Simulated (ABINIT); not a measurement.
# Excitons of KF (Carobbiite) on ever denser meshes

How far does the k mesh set the exciton binding of KF (Carobbiite)?

Main program and level: ABINIT 10.8.3; PBE and many-body steps on it, plane waves.

Most raw output is cut from this account.

### 1. The starting structure

The structure is cubic, space group Fm-3m (No. 225). The conventional cell has a = 5.344 Å, b = 5.344 Å, c = 5.344 Å, α = 90.00°, β = 90.00°, γ = 90.00°. Nearest to K lie 6 F at 2.67 Å. Nearest to F lie 6 K at 2.67 Å. Farther neighbours and most contacts between anions are not listed.

The cell and positions come from the Crystallography Open Database and are kept as given unless a step says otherwise.

### 2. Empty states on the mesh, 6×6×6 mesh, 119 bands

This step: ABINIT 10.8.3; DFT, PBE, plane waves, norm-conserving pseudopotentials.

The sums over transitions need many empty states on a uniform mesh; this step solves for them.

File run.abi:

```
acell 3*1.0 Angstrom
rprim 
  -0.000000000000 2.671850000000 2.671850000000
  2.671850000000 -0.000000000000 2.671850000000
  2.671850000000 2.671850000000 0.000000000000
ntypat 2
znucl 19 9
natom 2
typat 1 2
xred 
  0.000000000000 0.000000000000 0.000000000000
  0.500000000000 0.500000000000 0.500000000000
pp_dirpath "pseudos"
pseudos "K.upf, F.upf"
ecut 36
ngkpt 6 6 6
nshiftk 1
shiftk 0 0 0
kptopt 1
chksymbreak 0
irdden 1
istwfk *1
nband 119
prtvol 0
optdriver 6
gwr_task "HDIAGO"
paral_kgb 0
occopt 1
indata_prefix "in"
outdata_prefix "out"
tmpdata_prefix "tmp"
```

Command:

```
$ OMP_NUM_THREADS=1 mpirun -n 4 abinit run.abi > log
```

The job ended after 52 s (4 MPI ranks of Arm Neoverse V2, shared host; peak memory 1.8 GiB; 3.4 min of CPU time).

Numbers from this step:

```yaml
gap: 6.199 eV
k_of_the_valence_top: 0, 0, 0
k_of_the_conduction_bottom: 0, 0, 0
least_direct_gap: 6.199 eV
k_points_computed: 16
lowest_point_of_the_top_converged_band_above_the_valence_top: 103.0962 eV
```

On this mesh the gap is 6.199 eV.

The density comes from a self-consistent run that is not shown.

### 3. Screening, 6×6×6 mesh, 111 bands, screening to 179.6 eV

The RPA dielectric matrix is built and inverted for each q.

This step: RPA screening on PBE, plane waves, norm-conserving pseudopotentials.

run.abi, as its differences from that of step 2:

```diff
@@ -20,10 +20,11 @@
 chksymbreak 0
-irdden 1
 istwfk *1
-nband 119
-prtvol 0
-optdriver 6
-gwr_task "HDIAGO"
-paral_kgb 0
 occopt 1
+irdwfk 1
+optdriver 3
+nband 111
+ecuteps 6.6
+inclvkb 2
+awtr 1
+symchi 1
 indata_prefix "in"
```

Wall time 85 s (4 MPI ranks); peak memory 1.1 GiB; 5.7 min of CPU time.

This step gave:

```
ε∞ with local fields, on this mesh, along the program's q direction : 1.896
the same without local fields                                       : 2.104
plasma frequency                                                    : 24.05 eV
plane waves in the screening matrix                                 : 181
```

Local fields lower ε∞ by 10 %.

### 4. Self-energy, 6×6×6 mesh, 111 bands, screening to 179.6 eV

The self-energy is evaluated for the states that the input lists, and the levels follow from it, in one-shot runs by the linearised quasiparticle equation.

This step: G0W0 on PBE, plane waves, norm-conserving pseudopotentials.

run.abi, as its differences from that of step 3:

```diff
@@ -23,8 +23,15 @@
 irdwfk 1
-optdriver 3
+optdriver 4
 nband 111
+gwcalctyp 0
+ecutsigx 36
+symsigma 1
+nkptgw 1
+kptgw 
+  0.0000000000 0.0000000000 0.0000000000
+bdgw 
+  6 12
 ecuteps 6.6
-inclvkb 2
-awtr 1
-symchi 1
+irdscr 1
+ppmodel 1
 indata_prefix "in"
```

Run time: 6.8 s. Hardware: 4 MPI ranks; peak memory 1 GiB; 27 s of CPU time.

Numbers from this step:

- G0W0 gap on the points computed: 9.59 eV
- starting gap on the mesh: 6.199 eV
- k of the valence top: 0, 0, 0
- k of the conduction bottom: 0, 0, 0
- least direct G0W0 gap on the computed points: 9.59 eV

The gap on the mesh goes from 6.20 eV to 9.59 eV, a correction of +3.39 eV.

The gap opens by 3.391 eV; the next steps shift the empty bands rigidly by 3.391 eV.

### 5. Excitons

Optical absorption needs the electron-hole interaction, solved here in a basis of vertical transitions on the mesh.

This step: Bethe-Salpeter equation on PBE with a scissors shift, plane waves, norm-conserving pseudopotentials.

run.abi, as its differences from that of step 4:

```diff
@@ -23,15 +23,17 @@
 irdwfk 1
-optdriver 4
-nband 111
-gwcalctyp 0
-ecutsigx 36
-symsigma 1
-nkptgw 1
-kptgw 
-  0.0000000000 0.0000000000 0.0000000000
-bdgw 
-  6 12
-ecuteps 6.6
+optdriver 99
+bs_calctype 1
+mbpt_sciss 3.391 eV
+bs_loband 6
+nband 11
+bs_exchange_term 1
+bs_coulomb_term 11
+bs_coupling 0
+bs_algorithm 1
+bs_freq_mesh 0 16 0.1 eV
+zcut 0.15 eV
+ecuteps 4
+ecutwfn 18
+inclvkb 2
 irdscr 1
-ppmodel 1
 indata_prefix "in"
```

Wall time 56 s (4 MPI ranks); peak memory 0.4 GiB.

This step gave:

```yaml
direct_gap_of_the_transition_levels: 9.59 eV
transitions_in_the_window: 1944
first_strong_exciton_over_a_fiftieth_of_the_strongest_listed: 7.954 eV
lowest_state: 7.954 eV
binding_of_the_lowest_state_below_the_direct_gap: 1.636 eV
coulomb_term_of_one_mesh_cell: 1.068 eV
```

The binding is 1.5 times the screened Coulomb term of one mesh cell (1.07 eV), so it is not shown settled.

The lowest state lies at 7.954 eV, 1.636 eV under the direct gap.

Lines within 3 meV are set at the lowest of them, and the highest group, which the list may cut short, is left out. Lines of the exciton spectrum (strongest = 100):

| position (eV) | lines merged | oscillator strength, relative |
| --- | --- | --- |
| 7.954 | 1 | 54 |
| 7.961 | 2 | 100 |
| 8.770 | 3 | 32 |
| 9.094 | 1 | 0.0 |
| 9.103 | 2 | 0.0 |
| 9.147 | 2 | 0.0 |
| 9.161 | 1 | 0.0 |
| 9.167 | 2 | 0.0 |
| 9.382 | 1 | 0.0 |

The ε₂ has structure finer than the step of the table below, so its rows give means over 0.5 eV, whole bins alone (the curve runs from 0 to 15.9 eV). Peaks (eV: height): BSE 8.00: 3.21, 8.80: 0.837, 10.00: 1.60, 11.30: 1.04; no electron-hole interaction 10.50: 0.958, 11.90: 1.29, 13.00: 1.60, 13.70: 2.18, 15.10: 1.40; Kohn-Sham, no shift 7.10: 0.956, 8.50: 1.29, 9.60: 1.62, 10.30: 2.15, 11.70: 1.41.

Mean over the three Cartesian directions of q; broadening 0.15 eV; transition window only. Limits: finite bands, cutoff and mesh; exciton not shown settled in the k mesh. The ε₂ by photon energy; means over each step:

```
photon energy (eV)      BSE  no electron-hole interaction  Kohn-Sham, no shift
               0.5   6.0e-4                        2.8e-4               6.8e-4
               1.0  0.00124                        5.2e-4              0.00139
               1.5  0.00191                        8.0e-4              0.00217
               2.0  0.00267                       0.00110              0.00303
               2.5  0.00353                       0.00140              0.00405
               3.0  0.00460                       0.00176              0.00532
               3.5  0.00591                       0.00214              0.00692
               4.0  0.00762                        0.0026              0.00909
               4.5  0.00998                       0.00311               0.0123
               5.0   0.0134                       0.00374               0.0175
               5.5   0.0187                       0.00448               0.0291
               6.0   0.0281                       0.00541               0.0940
               6.5   0.0475                       0.00663                0.144
               7.0    0.103                       0.00823                0.637
               7.5    0.477                        0.0105                0.345
               8.0     2.09                        0.0139                0.550
               8.5    0.591                        0.0199                 1.04
               9.0    0.440                        0.0350                0.998
               9.5    0.363                         0.115                 1.37
              10.0     1.29                         0.181                 1.38
              10.5    0.841                         0.684                 1.52
              11.0    0.713                         0.312                0.785
              11.5    0.909                         0.643                0.959
              12.0    0.722                          1.10                0.968
              12.5    0.682                          1.00                0.287
              13.0    0.419                          1.41               0.0768
              13.5    0.662                          1.55               0.0375
              14.0    0.589                          1.25               0.0240
              14.5    0.188                         0.752               0.0171
              15.0   0.0676                          1.10               0.0129
              15.5   0.0273                         0.788               0.0101
```

### 6. Triplet (no exchange term)

run.abi, as its differences from that of step 5:

```diff
@@ -27,4 +27,4 @@
 bs_loband 6
-nband 11
-bs_exchange_term 1
+nband 10
+bs_exchange_term 0
 bs_coulomb_term 11
@@ -32,3 +32,3 @@
 bs_algorithm 1
-bs_freq_mesh 0 16 0.1 eV
+bs_freq_mesh 0 14 0.1 eV
 zcut 0.15 eV
```

It took 22 s on 4 MPI ranks; peak memory 0.37 GiB; 86 s of CPU time.

The lowest triplet lies at 7.910 eV; without spin-orbit coupling triplets are dark, so no spectrum is read.

### 7. Beyond Tamm-Dancoff

run.abi, as its differences from that of step 6:

```diff
@@ -28,5 +28,5 @@
 nband 10
-bs_exchange_term 0
+bs_exchange_term 1
 bs_coulomb_term 11
-bs_coupling 0
+bs_coupling 1
 bs_algorithm 1
```

Run time: 1.7 min. Hardware: 4 MPI ranks; peak memory 0.55 GiB.

This step gave:

| Quantity | Value |
| --- | --- |
| direct gap of the transition levels | 9.59 eV |
| transitions in the window | 1296 |
| lowest state | 7.98 eV |
| binding of the lowest state below the direct gap | 1.610 eV |
| Coulomb term of one mesh cell | 1.068 eV |

The binding is 1.5 times the screened Coulomb term of one mesh cell (1.07 eV), so it is not shown settled.

The lowest state lies at 7.980 eV, 1.610 eV under the direct gap.

### 8. Dielectric constant by perturbation theory

The response to a uniform field gives ε∞, a yardstick for the screening that GW builds on its mesh.

This step: DFT, PBE, linear response to an electric field, plane waves, norm-conserving pseudopotentials.

File run.abi:

```
acell 3*1.0 Angstrom
rprim 
  -0.000000000000 2.671850000000 2.671850000000
  2.671850000000 -0.000000000000 2.671850000000
  2.671850000000 2.671850000000 0.000000000000
ntypat 2
znucl 19 9
natom 2
typat 1 2
xred 
  0.000000000000 0.000000000000 0.000000000000
  0.500000000000 0.500000000000 0.500000000000
pp_dirpath "pseudos"
pseudos "K.upf, F.upf"
ecut 36
ngkpt 8 8 8
nshiftk 1
shiftk 0.5 0.5 0.5
chksymbreak 0
ndtset 3
nband 8
occopt 1
istwfk *1
nstep 60
tolwfr1 1e-18
iscf2 -3
rfelfd2 2
kptopt2 2
getwfk2 1
tolwfr2 1e-18
rfelfd3 3
kptopt3 2
getwfk3 1
getddk3 2
tolvrs3 1e-08
rfdir 1 1 1
nqpt2 1
nqpt3 1
qpt 0 0 0
prtwf3 0
prtden 0
optforces1 0
optstress1 0
kptopt1 1
indata_prefix "in"
outdata_prefix "out"
tmpdata_prefix "tmp"
```

Wall time 2.8 min (4 MPI ranks); peak memory 0.6 GiB.

The field response gives a mean ε∞ of 1.98, which the model screening below takes as its input.

### 9. Model screening

This step: Bethe-Salpeter equation on PBE with a scissors shift, plane waves, norm-conserving pseudopotentials.

File run.abi:

```
acell 3*1.0 Angstrom
rprim 
  -0.000000000000 2.671850000000 2.671850000000
  2.671850000000 -0.000000000000 2.671850000000
  2.671850000000 2.671850000000 0.000000000000
ntypat 2
znucl 19 9
natom 2
typat 1 2
xred 
  0.000000000000 0.000000000000 0.000000000000
  0.500000000000 0.500000000000 0.500000000000
pp_dirpath "pseudos"
pseudos "K.upf, F.upf"
ecut 36
ngkpt 6 6 6
nshiftk 1
shiftk 0 0 0
kptopt 1
chksymbreak 0
istwfk *1
occopt 1
irdwfk 1
optdriver 99
bs_calctype 1
mbpt_sciss 3.391 eV
bs_loband 6
nband 11
bs_exchange_term 1
bs_coulomb_term 21
bs_coupling 0
bs_algorithm 2
bs_freq_mesh 0 16 0.1 eV
zcut 0.15 eV
ecuteps 4
ecutwfn 18
inclvkb 2
mdf_epsinf 1.98
irdden 1
bs_haydock_niter 300
bs_haydock_tol -0.02 0
indata_prefix "in"
outdata_prefix "out"
tmpdata_prefix "tmp"
```

Run time: 30 s. Hardware: 4 MPI ranks; peak memory 0.37 GiB.

Numbers from this step:

```
direct gap of the transition levels : 9.59 eV
transitions in the window           : 1944
Coulomb term of one mesh cell       : 1.022 eV
```

### 10. Empty states on the mesh, 8×8×8 mesh, 22 bands

This step: DFT, PBE, plane waves, norm-conserving pseudopotentials.

File run.abi:

```
acell 3*1.0 Angstrom
rprim 
  -0.000000000000 2.671850000000 2.671850000000
  2.671850000000 -0.000000000000 2.671850000000
  2.671850000000 2.671850000000 0.000000000000
ntypat 2
znucl 19 9
natom 2
typat 1 2
xred 
  0.000000000000 0.000000000000 0.000000000000
  0.500000000000 0.500000000000 0.500000000000
pp_dirpath "pseudos"
pseudos "K.upf, F.upf"
ecut 36
ngkpt 8 8 8
nshiftk 1
shiftk 0.11 0.21 0.31
kptopt 3
chksymbreak 0
iscf -2
irdden 1
istwfk *1
nband 22
nbdbuf 4
tolwfr 1e-09
nstep 60
prtvol 0
indata_prefix "in"
outdata_prefix "out"
tmpdata_prefix "tmp"
```

Wall time 94 s (4 MPI ranks); peak memory 0.71 GiB.

This step gave:

```
gap                                                           : 6.232 eV
k of the valence top                                          : 0.0138, 0.0263, 0.0388
k of the conduction bottom                                    : 0.0138, 0.0263, 0.0388
least direct gap                                              : 6.232 eV
k points computed                                             : 512
lowest point of the top converged band, above the valence top : 20.13 eV
```

On this mesh the gap is 6.232 eV.

### 11. Denser, shifted k mesh (8×8×8)

This step: Bethe-Salpeter equation on PBE with a scissors shift, plane waves, norm-conserving pseudopotentials.

run.abi, as its differences from that of step 10:

```diff
@@ -20,10 +20,23 @@
 chksymbreak 0
-iscf -2
+istwfk *1
+occopt 1
+irdwfk 1
+optdriver 99
+bs_calctype 1
+mbpt_sciss 3.391 eV
+bs_loband 6
+nband 12
+bs_exchange_term 1
+bs_coulomb_term 21
+bs_coupling 0
+bs_algorithm 2
+bs_freq_mesh 0 16 0.1 eV
+zcut 0.15 eV
+ecuteps 3
+ecutwfn 18
+inclvkb 2
+mdf_epsinf 1.98
 irdden 1
-istwfk *1
-nband 22
-nbdbuf 4
-tolwfr 1e-09
-nstep 60
-prtvol 0
+bs_haydock_niter 300
+bs_haydock_tol -0.02 0
 indata_prefix "in"
```

It took 4.5 min on 4 MPI ranks; peak memory 2.5 GiB.

This step gave:

```yaml
direct_gap_of_the_transition_levels: 9.623 eV
transitions_in_the_window: 6144
coulomb_term_of_one_mesh_cell: 0.7666 eV
```

### 12. Empty states on the mesh, 10×10×10 mesh, 22 bands

This step: DFT, PBE, plane waves, norm-conserving pseudopotentials.

File run.abi:

```
acell 3*1.0 Angstrom
rprim 
  -0.000000000000 2.671850000000 2.671850000000
  2.671850000000 -0.000000000000 2.671850000000
  2.671850000000 2.671850000000 0.000000000000
ntypat 2
znucl 19 9
natom 2
typat 1 2
xred 
  0.000000000000 0.000000000000 0.000000000000
  0.500000000000 0.500000000000 0.500000000000
pp_dirpath "pseudos"
pseudos "K.upf, F.upf"
ecut 36
ngkpt 10 10 10
nshiftk 1
shiftk 0.11 0.21 0.31
kptopt 3
chksymbreak 0
iscf -2
irdden 1
istwfk *1
nband 22
nbdbuf 4
tolwfr 1e-09
nstep 60
prtvol 0
indata_prefix "in"
outdata_prefix "out"
tmpdata_prefix "tmp"
```

The job ended after 3.1 min (4 MPI ranks; peak memory 1.2 GiB; 12 min of CPU time).

This step gave:

```yaml
gap: 6.221 eV
k_of_the_valence_top: 0.011, 0.021, 0.031
k_of_the_conduction_bottom: 0.011, 0.021, 0.031
least_direct_gap: 6.221 eV
k_points_computed: 1000
lowest_point_of_the_top_converged_band_above_the_valence_top: 20.16 eV
```

On this mesh the gap is 6.221 eV.

### 13. Denser, shifted k mesh (10×10×10)

This step: Bethe-Salpeter equation on PBE with a scissors shift, plane waves, norm-conserving pseudopotentials.

run.abi, as its differences from that of step 12:

```diff
@@ -20,10 +20,23 @@
 chksymbreak 0
-iscf -2
+istwfk *1
+occopt 1
+irdwfk 1
+optdriver 99
+bs_calctype 1
+mbpt_sciss 3.391 eV
+bs_loband 6
+nband 10
+bs_exchange_term 1
+bs_coulomb_term 21
+bs_coupling 0
+bs_algorithm 2
+bs_freq_mesh 0 16 0.1 eV
+zcut 0.15 eV
+ecuteps 3
+ecutwfn 18
+inclvkb 2
+mdf_epsinf 1.98
 irdden 1
-istwfk *1
-nband 22
-nbdbuf 4
-tolwfr 1e-09
-nstep 60
-prtvol 0
+bs_haydock_niter 300
+bs_haydock_tol -0.02 0
 indata_prefix "in"
```

Elapsed: 4.7 min, on 4 MPI ranks; peak memory 4.2 GiB.

This step gave:

- direct gap of the transition levels: 9.611 eV
- transitions in the window: 6000
- Coulomb term of one mesh cell: 0.6133 eV

(Part 1 of 2 ends here.)

[Paths, hosts, dates, memory and timing lines, banners, echoed tables and standing remarks are left out of the program output.]

[Logs are printed without paths, hosts, clocks, repeated set-up lines and the standing remarks that a program may print on its own settings, such as how far it seeks lower states.]

[Runs of the session that timed out or met a known fault of the program may be left out.]

[Hosts, paths, dates, database ids (printed as entryN), source tags and the programs' standing remarks are cut or masked in the printed files.]

[G0W0 gaps are taken among the corrected bands and points alone; a level outside them can change the order at an edge.]

[Where the unnamed code stands beside ABINIT at settings called matched, ABINIT's density can come from a denser mesh and the files from another edition; pairs whose starting gaps differed by over 0.03 eV were left out, so agreement reads better than it is.]
